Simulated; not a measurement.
## ZrRu (Pm-3m): phonons and vibrational spectra

Wanted: phonon frequencies of ZrRu (Pm-3m) and what follows from them.

Calculated with an electronic-structure code; DFT PBEsol, scalar-relativistic, plane waves, PAW; PAW set soft_1.

## 1. Set-up

The structure is cubic, space group Pm-3m (No. 221). Conventional cell: a = 3.253 Å, b = 3.253 Å, c = 3.253 Å, α = 90.00°, β = 90.00°, γ = 90.00°. Nearest to Zr lie 8 Ru at 2.82 Å. Ru has 8 Zr at 2.82 Å nearest. Farther neighbours are not listed.

## 2. Relaxation

The cell and atoms are relaxed, since residual forces and stress would shift the frequencies.

The input, input.yaml:

```yaml
crystal:
  lattice:
    - [3.253, 0.0, 0.0]
    - [0.0, 3.253, 0.0]
    - [0.0, 0.0, 3.253]
  atoms:
    - { symbol: Zr, position: [0.5, 0.5, 0.5] }
    - { symbol: Ru, position: [0.0, 0.0, 0.0] }
kpoints:
  mp_grid: { grid: [14, 14, 14] }
hamiltonian:
  xc: pbesol
  pseudopotentials: { kind: paw, paw: { folder: soft_1 }, xc_functional: pbe }
scf:
  occupations: { method: gaussian, width: 0.1 }
output:
  forces: true
  stress: true
  eigenvalues: true
  write_density: true
  write_potential: true
  elf: true
  volumetric_format: npy
relax:
  adjacent_minimum: "off"
  f_tol: 0.005
  max_steps: 80
  cell: { stress_tol: 0.05 }
```

Launch:

```sh
$ dft run input.yaml --threads 4 --pin off --max-ram 10240MiB --backend cpu --events-out ev --progress --plain --runs-dir out
```

Numbers of over 12 decimals in the logs are rounded to 6 here.

What it wrote:

```text
Engine: dft, aarch64-unknown-linux-gnu
Pseudopotentials: kind: paw
Pseudopotential: Zr, paw, valence charge 12, recommended cutoff 420 eV (normal), soft_1/Zr.paw
Pseudopotential: Ru, paw, valence charge 16, recommended cutoff 420 eV (normal), soft_1/Ru.paw
Functional definition: PBEsol
  exchange = pbesol_x
  correlation = pbesol_c
Crystal: 2 atoms, lattice volume = 34.423 Å³
Basis set: ecut = 420 eV, 691 PW (Γ), exchange–correlation on 48×48×48 points (8 copies of the dense FFT grid, shifted against one another)
Bands: 18, of which v1, the nominal top of the filled ones, is band 14 counted from 1 (13 counted from 0)
Symmetry: 48 space group operations
Space group: Pm-3m (ITA 221), of the structure as read, at distance tolerance 3.3e-5 Å
k-points: 120 of 2744
Non-local potential: Zr, projectors of the file, l = 0: 3, l = 1: 2, l = 2: 2, l = 3: 1
Non-local potential: Ru, projectors of the file, l = 0: 3, l = 1: 2, l = 2: 2, l = 3: 1
PAW form: soft (Blöchl's): semilocal exchange-correlation on the pseudo side does not see the compensation charge
PAW frozen core: Zr, regenerated for the run's functional, and the local potential with it (the file was generated under x = pbe(κ = 0.804, μ = 0.219515), c = pbe(β = 0.066725))
PAW frozen core: Ru, regenerated for the run's functional, and the local potential with it (the file was generated under x = pbe(κ = 0.804, μ = 0.219515), c = pbe(β = 0.066725))
PAW one-centre angular grid: Zr, 590 points (default); XC on 64 Gauss nodes
PAW one-centre angular grid: Ru, 590 points (default); XC on 64 Gauss nodes
Initial density: superposition of atomic densities (chi_scale 0.1, normalization cell, long waves kept (reshape's long-wave potential 0.00 eV rms))
Initial wavefunctions: pseudopotential atomic-orbital guess
Functional: x = pbesol(κ = 0.804, μ = 0.123457), c = pbesol(β = 0.046)
SCF iter   1: F=—  HF=-9951.680903 eV  |F-HF|=—  |Δ(HF+E_count)|=         —  Δρ=2.68e-1  dr2=4.37e1  ethr=3.10e-3  ⟨swp⟩=4.7  Hψ=8846  notcnv=0
preconditioner: auto → none  [metal: Δε(μ)=0.011 eV  Ē_g=4.702 eV  σ=0.100 eV  W_gap=0.06  n_scr=6 (ndim 8)  ℏωp=21.9 eV  f_vac=0.000  D(μ)=1.61/eV (n_scr^D=18)  sad-step TF]
SCF iter   2: F=—  HF=-9948.999512 eV  |F-HF|=—  |Δ(HF+E_count)|=    2.68e0  Δρ=1.87e-1  dr2=2.25e1  ethr=3.10e-3  ⟨swp⟩=2.3  Hψ=4761  notcnv=0  defer=1
SCF iter   3: F=—  HF=-9946.493902 eV  |F-HF|=—  |Δ(HF+E_count)|=    2.51e0  Δρ=2.39e-2  dr2=1.94e-1  ethr=3.10e-3  ⟨swp⟩=3.2  Hψ=4987  notcnv=0  defer=3
SCF iter   4: F=—  HF=-9946.473659 eV  |F-HF|=—  |Δ(HF+E_count)|=   2.02e-2  Δρ=4.51e-3  dr2=8.67e-3  ethr=6.93e-4  ⟨swp⟩=1.1  Hψ=3070  notcnv=0  defer=3
SCF iter   5: F=—  HF=-9946.472533 eV  |F-HF|=—  |Δ(HF+E_count)|=   1.13e-3  Δρ=7.47e-4  dr2=1.21e-4  ethr=3.10e-5  ⟨swp⟩=2.6  Hψ=3427  notcnv=0  defer=3
SCF iter   6: F=—  HF=-9946.472496 eV  |F-HF|=—  |Δ(HF+E_count)|=   3.76e-5  Δρ=1.65e-4  dr2=7.82e-6  ethr=4.32e-7  ⟨swp⟩=2.0  Hψ=3672  notcnv=0  defer=3
SCF iter   7: F=—  HF=-9946.472495 eV  |F-HF|=—  |Δ(HF+E_count)|=   1.85e-7  Δρ=3.79e-5  dr2=3.00e-7  ethr=2.79e-8  ⟨swp⟩=3.0  Hψ=3851  notcnv=0  defer=3
SCF iter   8: F=-9946.472495 eV  HF=-9946.472495 eV  |F-HF|=1.50e-8  |Δ(HF+E_count)|=   3.95e-8  Δρ=8.13e-6  dr2=1.81e-8  ethr=3.57e-10  ⟨swp⟩=8.2  Hψ=13491  notcnv=0
SCF 1 converged in 8 iterations: F = -9946.472495 eV  dr2 = 1.81e-8
  greatest PAW one-centre occupation: 1.000 electrons in one spin orbital (limit 2), on the Ru atom at site 1 (counted from 0), in its partial waves of l = 0
relax step   1: F+E_penalty+E_count = -9946.47249539 eV  Δ(F+E_penalty+E_count) = +0.000e0 eV  max|allowed force component| = 1.078e-29 eV/Å  Δτ_max = 0.0000 Å  P = -3.688 GPa  Ω = 34.423 Å³  (8 SCF iters, dr2 threshold 1.00e-7 eV, accepted)
Crystal: 2 atoms, lattice volume = 32.211 Å³
Basis set: ecut = 420 eV, 619 PW (Γ), exchange–correlation on 48×48×48 points (8 copies of the dense FFT grid, shifted against one another)
Initial density: handed on by an earlier stage of this run
Initial wavefunctions: those handed on with the density
iter 1 solved again at ethr=6.23e-4 eV; its pass at ethr=3.10e-3 eV (dr2=1.74e-1 eV) is discarded
SCF iter   1: F=—  HF=-9946.454587 eV  |F-HF|=—  |Δ(HF+E_count)|=         —  Δρ=1.66e-2  dr2=1.67e-1  ethr=6.23e-4  ⟨swp⟩=1.0  Hψ=12534  notcnv=0
preconditioner: auto → none  [metal: Δε(μ)=0.067 eV  Ē_g=13.022 eV  σ=0.100 eV  W_gap=0.33  n_scr=6 (ndim 8)  ℏωp=27.8 eV  f_vac=0.000  D(μ)=0.59/eV (n_scr^D=0)]
SCF iter   2: F=—  HF=-9946.436100 eV  |F-HF|=—  |Δ(HF+E_count)|=   1.85e-2  Δρ=5.49e-3  dr2=1.95e-2  ethr=5.95e-4  ⟨swp⟩=1.4  Hψ=2218  notcnv=0
SCF iter   3: F=—  HF=-9946.433379 eV  |F-HF|=—  |Δ(HF+E_count)|=   2.72e-3  Δρ=9.92e-4  dr2=4.06e-4  ethr=6.97e-5  ⟨swp⟩=1.9  Hψ=2332  notcnv=0
SCF iter   4: F=—  HF=-9946.433354 eV  |F-HF|=—  |Δ(HF+E_count)|=   2.51e-5  Δρ=2.15e-4  dr2=6.03e-6  ethr=1.45e-6  ⟨swp⟩=2.0  Hψ=2557  notcnv=0
SCF iter   5: F=—  HF=-9946.433357 eV  |F-HF|=—  |Δ(HF+E_count)|=   2.68e-6  Δρ=1.88e-5  dr2=6.32e-8  ethr=2.15e-8  ⟨swp⟩=2.5  Hψ=3521  notcnv=0
SCF iter   6: F=-9946.433357 eV  HF=-9946.433357 eV  |F-HF|=7.28e-12  |Δ(HF+E_count)|=   5.09e-9  Δρ=3.27e-6  dr2=9.83e-10  ethr=2.26e-10  ⟨swp⟩=5.0  Hψ=12702  notcnv=0
the search or the solves at the SCF's close seem to have found levels that the self-consistency loop had missed (the run counts 1). By its estimate they hold under 1e-12 electrons; where the run keeps them, the occupations were computed again with them
SCF 2 converged in 6 iterations: F = -9946.433357 eV  dr2 = 9.83e-10
relax step   2: F+E_penalty+E_count = -9946.43335691 eV  Δ(F+E_penalty+E_count) = +3.914e-2 eV  max|allowed force component| = 1.578e-29 eV/Å  Δτ_max = 0.0000 Å  P = +10.288 GPa  Ω = 32.211 Å³  energy of the carried Pulay correction = +1.036e-3 eV  (6 SCF iters, dr2 threshold 2.00e-7 eV, rejected (line search))
Crystal: 2 atoms, lattice volume = 33.810 Å³
iter 1 solved again at ethr=3.77e-4 eV; its pass at ethr=3.10e-3 eV (dr2=1.05e-1 eV) is discarded
SCF iter   1: F=—  HF=-9946.493854 eV  |F-HF|=—  |Δ(HF+E_count)|=         —  Δρ=1.35e-2  dr2=1.17e-1  ethr=3.77e-4  ⟨swp⟩=1.0  Hψ=12041  notcnv=0
eigensolver tolerance schedule calibrated: the retry pair's looser diagonalisation under-reported the residual by θ = 0.10 (0.11/decade); ethr = c·dr2/N_el runs at the constant in force after the calibration composes with the one it found (an armed cap, an earlier calibration), c = 8.3e-2
preconditioner: auto → none  [metal: Δε(μ)=0.004 eV  Ē_g=12.837 eV  σ=0.100 eV  W_gap=0.02  n_scr=6 (ndim 8)  ℏωp=27.1 eV  f_vac=0.000  D(μ)=0.75/eV (n_scr^D=6)]
SCF iter   2: F=—  HF=-9946.482281 eV  |F-HF|=—  |Δ(HF+E_count)|=   1.16e-2  Δρ=4.51e-3  dr2=1.43e-2  ethr=3.48e-4  ⟨swp⟩=1.3  Hψ=2200  notcnv=0
SCF iter   3: F=—  HF=-9946.480482 eV  |F-HF|=—  |Δ(HF+E_count)|=   1.80e-3  Δρ=9.18e-4  dr2=3.86e-4  ethr=4.24e-5  ⟨swp⟩=2.0  Hψ=2388  notcnv=0
SCF iter   4: F=—  HF=-9946.480452 eV  |F-HF|=—  |Δ(HF+E_count)|=   2.96e-5  Δρ=1.82e-4  dr2=4.63e-6  ethr=1.15e-6  ⟨swp⟩=2.0  Hψ=2568  notcnv=0
SCF iter   5: F=—  HF=-9946.480454 eV  |F-HF|=—  |Δ(HF+E_count)|=   1.72e-6  Δρ=1.41e-5  dr2=3.25e-8  ethr=1.38e-8  ⟨swp⟩=2.6  Hψ=3516  notcnv=0
SCF iter   6: F=—  HF=-9946.480453 eV  |F-HF|=—  |Δ(HF+E_count)|=   1.16e-6  Δρ=2.44e-6  dr2=1.13e-9  ethr=9.64e-11  ⟨swp⟩=2.5  Hψ=3628  notcnv=0
SCF iter   7: F=-9946.480453 eV  HF=-9946.480453 eV  |F-HF|=3.64e-12  |Δ(HF+E_count)|=  6.73e-11  Δρ=1.64e-7  dr2=4.32e-12  ethr=1.00e-12  ⟨swp⟩=4.2  Hψ=10504  notcnv=0
SCF 3 converged in 7 iterations: F = -9946.480453 eV  dr2 = 4.32e-12
relax step   3: F+E_penalty+E_count = -9946.48045295 eV  Δ(F+E_penalty+E_count) = -7.958e-3 eV  max|allowed force component| = 2.104e-30 eV/Å  Δτ_max = 0.0000 Å  P = -0.274 GPa  Ω = 33.810 Å³  energy of the carried Pulay correction = +2.801e-4 eV  (7 SCF iters, accepted)
[...]
relax step   4: F+E_penalty+E_count = -9946.48051535 eV  Δ(F+E_penalty+E_count) = -6.241e-5 eV  max|allowed force component| = 2.130e-29 eV/Å  Δτ_max = 0.0000 Å  P = +0.008 GPa  Ω = 33.762 Å³  energy of the carried Pulay correction = +3.024e-4 eV  (6 SCF iters, dr2 threshold 1.88e-7 eV, accepted)
Initial wavefunctions: pseudopotential atomic-orbital guess (no wavefunctions were taken with the density)
iter 1 solved again at ethr=3.39e-8 eV; its pass at ethr=3.10e-3 eV (dr2=9.49e-6 eV) is discarded
SCF iter   1: F=—  HF=-9946.480231 eV  |F-HF|=—  |Δ(HF+E_count)|=         —  Δρ=2.38e-5  dr2=2.37e-8  ethr=3.39e-8  ⟨swp⟩=3.0  Hψ=15619  notcnv=0
preconditioner: auto → none  [metal: Δε(μ)=0.037 eV  Ē_g=12.837 eV  σ=0.100 eV  W_gap=0.21  n_scr=6 (ndim 8)  ℏωp=27.1 eV  f_vac=0.000  D(μ)=0.68/eV (n_scr^D=0)]
SCF iter   2: F=—  HF=-9946.480231 eV  |F-HF|=—  |Δ(HF+E_count)|=   7.90e-7  Δρ=1.16e-5  dr2=3.70e-9  ethr=8.46e-11  ⟨swp⟩=2.1  Hψ=3774  notcnv=0
SCF iter   3: F=—  HF=-9946.480231 eV  |F-HF|=—  |Δ(HF+E_count)|=   1.22e-8  Δρ=2.03e-6  dr2=2.70e-10  ethr=1.32e-11  ⟨swp⟩=2.0  Hψ=3843  notcnv=0
iter 4 did not close the SCF: its close was put off for the readings that it lacked (scf_convergence_deferred on its scf_iter line)
SCF iter   4: F=-9946.480231 eV  HF=-9946.480231 eV  |F-HF|=3.64e-12  |Δ(HF+E_count)|=  3.97e-10  Δρ=1.84e-7  dr2=7.50e-12  ethr=1.00e-12  ⟨swp⟩=2.9  Hψ=4005  notcnv=0
iter 5 did not close the SCF: its close was put off for the readings that it lacked (scf_convergence_deferred on its scf_iter line)
SCF iter   5: F=-9946.480231 eV  HF=-9946.480231 eV  |F-HF|=0.00e0  |Δ(HF+E_count)|=  1.82e-12  Δρ=3.70e-8  dr2=3.97e-13  ethr=1.00e-12  ⟨swp⟩=1.0  Hψ=2160  notcnv=0
iter 6 did not close the SCF: its close was put off for the readings that it lacked (scf_convergence_deferred on its scf_iter line)
SCF iter   6: F=-9946.480231 eV  HF=-9946.480231 eV  |F-HF|=3.64e-12  |Δ(HF+E_count)|=  3.64e-12  Δρ=4.54e-9  dr2=1.68e-15  ethr=1.00e-12  ⟨swp⟩=1.0  Hψ=2160  notcnv=0
iter 7 did not close the SCF: its close was put off for the readings that it lacked (scf_convergence_deferred on its scf_iter line)
SCF iter   7: F=-9946.480231 eV  HF=-9946.480231 eV  |F-HF|=1.82e-12  |Δ(HF+E_count)|=  3.64e-12  Δρ=7.66e-10  dr2=1.33e-16  ethr=1.00e-12  ⟨swp⟩=1.0  Hψ=2160  notcnv=0
SCF iter   8: F=-9946.480231 eV  HF=-9946.480231 eV  |F-HF|=0.00e0  |Δ(HF+E_count)|=    0.00e0  Δρ=2.17e-10  dr2=1.60e-17  ethr=1.00e-12  ⟨swp⟩=2.0  Hψ=5444  notcnv=0
SCF 5 converged in 8 iterations: F = -9946.480231 eV  dr2 = 1.60e-17
relax step   5: F+E_penalty+E_count = -9946.48023057 eV  Δ(F+E_penalty+E_count) = +2.848e-4 eV  max|allowed force component| = 8.415e-30 eV/Å  Δτ_max = 0.0000 Å  P = +0.003 GPa  Ω = 33.762 Å³  stress off target by 2.98e-3 GPa  SCF on the basis re-selected at this cell (its energy is not comparable with the rows above)  (8 SCF iters)
basis re-selected at this cell: Δ(F+E_penalty+E_count) = +2.848e-4 eV, ΔP = -0.005 GPa vs the last step (what re-selecting the basis moved, of the pressure what is left beyond the Pulay correction that the steps carried, after the strain that the cell walked since its last selection, with what the two solves' SCF thresholds leave and, on support functions, any second-order correction that the steps lacked; it is no m [...]
SCF converged after 8 iterations
Free energy (F): -9946.480231 eV
Harris-Foulkes:  -9946.480231 eV  (|F-HF|=0.00e0)
Internal energy: -9946.476844 eV  (E = F + TS)
E sigma→0 (E₀):  -9946.478537 eV
Entropy (-TS):   -0.003387 eV (-1.693 meV/atom)
Fermi energy:    19.087473 eV
--- Per-component energies (eV) ---
  E_band       = -157.578437
  E_kinetic    = 778.345278
  E_local      = -2011.792775  (includes V_loc(G=0)·N_el)
  E_nonlocal   = 492.965782
  E_hartree    = 682.354919
  E_xc         = -323.757335
  E_vxc        = -398.218963  (∫ρ·V_xc dr)
  E_paw        = -6350.835491  (= ΣΔE_a)
  E_vpaw       = -383.588198  (= ΣTr[D̂ρ^β])
  E_aug_tail   = 0.000601  (compensation charges beyond the density's cutoff)
  E_ewald      = -3214.176841
  E_core_change = 0.419018  (= ΣΔE_core)
  E_smearing   = -0.003387  (= −TS)
  E_closure    = -0.000000  (closes the sum)
  Σ components = -9946.480231   (vs F -9946.480231, Δ=0.00e0)
--- Forces (eV/Å), atoms counted from 1 ---
  atom   1  Zr     0.00000000     0.00000000     0.00000000
  atom   2  Ru     0.00000000     0.00000000     0.00000000
  max |Σ_I F_I| component: 1.68e-29 eV/Å
--- Stress (GPa, compression-positive) ---
        0.002978       0.000000      -0.000000
        0.000000       0.002978      -0.000000
       -0.000000      -0.000000       0.002978
  P = ⅓ Tr σ = 0.0030 GPa (0.030 kbar)
--- Band table (eV; the first three rows and the last of 120) ---
  k-point 0: bands = [... 10 lower, 14.1262, 17.4334, 17.4334, 17.4334, 20.9074, 20.9074, 24.0810, 24.0810]
  k-point 1: bands = [... 10 lower, 14.2146, 17.4228, 17.4228, 17.4633, 20.7826, 20.9531, 23.6935, 23.6935]
  k-point 2: bands = [... 10 lower, 14.4654, 17.3965, 17.3965, 17.5497, 20.4311, 21.0741, 22.8925, 22.8925]
  k-point 119: bands = [... 10 lower, 16.3705, 17.1180, 17.1180, 17.1180, 19.1930, 19.1930, 24.4711, 24.4711]
--- Relaxed structure (4 steps of the walk, 3 accepted, 1 SCFs on fresh bases) ---
  F+E_penalty+E_count = -9946.48023057 eV   max|allowed force component| = 8.415e-30 eV/Å   (the final SCF, on the basis selected at the relaxed cell)
  cell:  # Å, volume = 33.7622 Å³
    - [3.232042, 0, 0]
    - [0, 3.232042, 0]
    - [0, 0, 3.232042]
  atoms:
    - { symbol: Zr, position: [0.500000, 0.500000, 0.500000] }
    - { symbol: Ru, position: [0, 0, 0] }
```

It took 6.8 s on 4 threads of Arm Neoverse V1, shared host; peak memory 0.46 GiB; 25 s of CPU time.

The steps of the relaxation:

```csv
step,energy less that of the first step (eV),largest force component (eV/Å),pressure (GPa),volume (Å³)
1,0.0000,0.0000,-3.69,34.42
2,0.0391,0.0000,10.29,32.21
3,-0.0080,0.0000,-0.27,33.81
4,-0.0080,0.0000,0.01,33.76
5*,-0.0077,0.0000,0.00,33.76
```

Relaxation steps marked * repeat the geometry before them on a plane-wave basis chosen anew for their cell, so energy and pressure can jump there. Relaxation step 2 was tried and not accepted.

The run keeps the 48 symmetry operations that it works with, so distortions that break them were not tested.

```csv
"conventional cell, symmetrised",before,after,change
a (Å),3.253,3.232,-0.6 %
b (Å),3.253,3.232,-0.6 %
c (Å),3.253,3.232,-0.6 %
volume (Å³/atom),17.21,16.88,-1.9 %
```

The relaxed structure:

```cif
data_structure
_symmetry_space_group_name_H-M 'P 1'
_symmetry_Int_Tables_number 1
_cell_length_a 3.2320
_cell_length_b 3.2320
_cell_length_c 3.2320
_cell_angle_alpha 90.000
_cell_angle_beta 90.000
_cell_angle_gamma 90.000
_cell_volume 33.76
loop_
_atom_site_label
_atom_site_type_symbol
_atom_site_fract_x
_atom_site_fract_y
_atom_site_fract_z
_atom_site_occupancy
Zr1 Zr 0.50000 0.50000 0.50000 1
Ru2 Ru 0.00000 0.00000 0.00000 1
```

Numbers from this step:

| Quantity | Value |
| --- | --- |
| pressure | 0.002978 GPa |
| volume per atom | 16.88 Å³ |
| gap on the k-mesh | 0 eV |

ELF in the ac plane at fractional y = 0.500, with atoms of Zr within 0.2 Å of it. It is the smooth field of the valence electrons, not physical close to the nuclei.

Values, 14 rows by 14 columns, each cell a mean:
```
0.43 0.44 0.44 0.40 0.32 0.22 0.16 0.15 0.17 0.24 0.34 0.41 0.44 0.44
0.45 0.43 0.39 0.30 0.21 0.15 0.14 0.14 0.14 0.16 0.22 0.32 0.40 0.44
0.44 0.40 0.30 0.20 0.19 0.27 0.36 0.39 0.35 0.25 0.18 0.22 0.32 0.41
0.40 0.32 0.21 0.19 0.35 0.58 0.68 0.70 0.67 0.54 0.31 0.18 0.22 0.34
0.31 0.23 0.16 0.28 0.60 0.76 0.76 0.74 0.76 0.75 0.54 0.25 0.16 0.24
0.23 0.16 0.15 0.41 0.72 0.74 0.55 0.43 0.59 0.76 0.67 0.35 0.14 0.17
0.20 0.14 0.16 0.45 0.74 0.69 0.38 0.20 0.43 0.74 0.70 0.39 0.14 0.15
0.22 0.15 0.16 0.42 0.72 0.73 0.51 0.38 0.55 0.76 0.68 0.36 0.14 0.16
0.29 0.21 0.15 0.31 0.64 0.77 0.73 0.69 0.74 0.76 0.58 0.27 0.15 0.22
0.38 0.30 0.19 0.19 0.40 0.64 0.72 0.74 0.72 0.60 0.35 0.19 0.21 0.32
0.44 0.39 0.28 0.19 0.19 0.31 0.42 0.45 0.41 0.28 0.19 0.20 0.30 0.40
0.45 0.43 0.38 0.28 0.19 0.15 0.16 0.16 0.15 0.16 0.21 0.30 0.39 0.44
0.43 0.44 0.43 0.39 0.30 0.21 0.15 0.14 0.16 0.23 0.32 0.40 0.43 0.44
0.42 0.43 0.45 0.44 0.38 0.29 0.22 0.20 0.23 0.31 0.40 0.44 0.45 0.43
```
Columns run along a (3.2 Å), rows up along c (3.2 Å). Atoms in or near the plane, at fractional coordinates: Zr at (0.50, 0.50).

Electrostatic potential energy in the ac plane at fractional y = 0.500, with atoms of Zr within 0.2 Å of it. With pseudopotentials it is smooth inside the atoms' cores, unlike the true potential.

Ten even steps from '0' (-43 eV) to '9' (21 eV):
```
99999999999999999
99999999889999999
99999888778889999
99998865555688999
99988643223468899
99986421001246899
99985310000135899
99875200000025789
99875200000025789
99985310000135899
99986421001246899
99988643223468899
99998865555688999
99999888778889999
99999999889999999
99999999999999999
99999999999999999
```
Columns run along a (3.2 Å; values clipped at the 3rd and 97th percentile), rows up along c (3.2 Å). Atoms in or near the plane, at fractional coordinates: Zr at (0.50, 0.50).

Valence density in the ac plane at fractional y = 0.500, with atoms of Zr within 0.2 Å of it. It is the smooth field of the valence electrons, not physical close to the nuclei.

Values in e/Å³, 14 rows by 14 columns, each cell a mean:
```
0.2 0.2 0.2 0.2 0.2 0.2 0.2 0.2 0.2 0.2 0.2 0.2 0.2 0.2
0.2 0.2 0.2 0.2 0.2 0.3 0.3 0.3 0.3 0.3 0.2 0.2 0.2 0.2
0.2 0.2 0.2 0.3 0.3 0.5 0.7 0.8 0.7 0.5 0.3 0.2 0.2 0.2
0.2 0.2 0.2 0.3 0.6 1.2 1.8 2.0 1.7 1.1 0.6 0.3 0.2 0.2
0.2 0.2 0.3 0.5 1.3 2.5 3.4 3.6 3.3 2.2 1.1 0.5 0.3 0.2
0.2 0.2 0.3 0.8 2.0 3.6 4.2 4.2 4.2 3.3 1.7 0.7 0.3 0.2
0.2 0.2 0.3 0.9 2.3 3.9 4.1 3.9 4.2 3.6 2.0 0.8 0.3 0.2
0.2 0.2 0.3 0.8 2.1 3.7 4.2 4.1 4.2 3.4 1.8 0.7 0.3 0.2
0.2 0.2 0.3 0.6 1.5 2.8 3.7 3.9 3.6 2.5 1.2 0.5 0.3 0.2
0.2 0.2 0.2 0.4 0.7 1.5 2.1 2.3 2.0 1.3 0.6 0.3 0.2 0.2
0.2 0.2 0.2 0.3 0.4 0.6 0.8 0.9 0.8 0.5 0.3 0.3 0.2 0.2
0.2 0.2 0.2 0.2 0.2 0.3 0.3 0.3 0.3 0.3 0.2 0.2 0.2 0.2
0.2 0.2 0.2 0.2 0.2 0.2 0.2 0.2 0.2 0.2 0.2 0.2 0.2 0.2
0.2 0.2 0.2 0.2 0.2 0.2 0.2 0.2 0.2 0.2 0.2 0.2 0.2 0.2
```
Columns run along a (3.2 Å), rows up along c (3.2 Å). Atoms in or near the plane, at fractional coordinates: Zr at (0.50, 0.50).

In this step the volume went from 17.21 to 16.88 Å³/atom.

## 3. Tight relaxation

Phonons need a cell at rest on their own settings, so the relaxation is repeated with tight tolerances on forces and stress on the k mesh and occupations of the first response run.

The input, input.yaml:

```yaml
crystal:
  lattice:
    - [3.2320416896, 0.0, 0.0]
    - [0.0, 3.2320416896, 0.0]
    - [0.0, 0.0, 3.2320416896]
  atoms:
    - { symbol: Zr, position: [0.5, 0.5, 0.5] }
    - { symbol: Ru, position: [0.0, 0.0, 0.0] }
kpoints:
  mp_grid: { grid: [16, 16, 16] }
hamiltonian:
  xc: pbesol
  pseudopotentials: { kind: paw, paw: { folder: soft_1 }, xc_functional: pbe }
scf:
  occupations: { method: methfessel_paxton, width: 0.2 }
output:
  forces: true
  stress: true
  eigenvalues: true
relax:
  adjacent_minimum: "off"
  f_tol: 0.001
  max_steps: 60
  cell: { stress_tol: 0.01 }
```

What it wrote:

```text
[...]
Crystal: 2 atoms, lattice volume = 33.762 Å³
Basis set: ecut = 420 eV, 691 PW (Γ), exchange–correlation on 48×48×48 points (8 copies of the dense FFT grid, shifted against one another)
Bands: 18, of which v1, the nominal top of the filled ones, is band 14 counted from 1 (13 counted from 0)
Symmetry: 48 space group operations
[...]
k-points: 165 of 4096
[...]
k-point 164: bands = [... 10 lower, 16.3735, 17.1194, 17.1194, 17.1194, 19.1972, 19.1972, 24.4724, 24.4724]
--- Relaxed structure (3 steps of the walk, 2 accepted, 1 SCFs on fresh bases) ---
[...]
cell:  # Å, volume = 33.7594 Å³
    - [3.231951, 0.0, 0.0]
    - [0.0, 3.231951, 0.0]
    - [0.0, 0.0, 3.231951]
  atoms:
    - { symbol: Zr, position: [0.5, 0.5, 0.5] }
    - { symbol: Ru, position: [0, 0.0, 0.0] }
[key lines of the parts left out:]
SCF converged after 6 iterations
Free energy (F): -9946.479217 eV
Fermi energy:    19.102160 eV
P = ⅓ Tr σ = -0.0002 GPa (-0.002 kbar)
```

Run time: 6.6 s. Hardware: 4 threads; peak memory 0.48 GiB; 24 s of CPU time.

Little changed from the start: no atom moved by 0.005 Å and no cell edge by 0.1 %.

This step gave:

```yaml
pressure: -1.82e-4 GPa
```

The forces vanish by symmetry and the pressure is 0.000 GPa, within the tolerances set. The cell now holds 16.88 Å³/atom.

(Part 1 of 2 ends here.)

[Logs are printed without paths, hosts, clocks, repeated set-up lines and the standing remarks that a program may print on its own settings, such as how far it seeks lower states.]

[Hosts, paths, dates, database ids (printed as entryN), source tags and the programs' standing remarks are cut or masked in the printed files.]
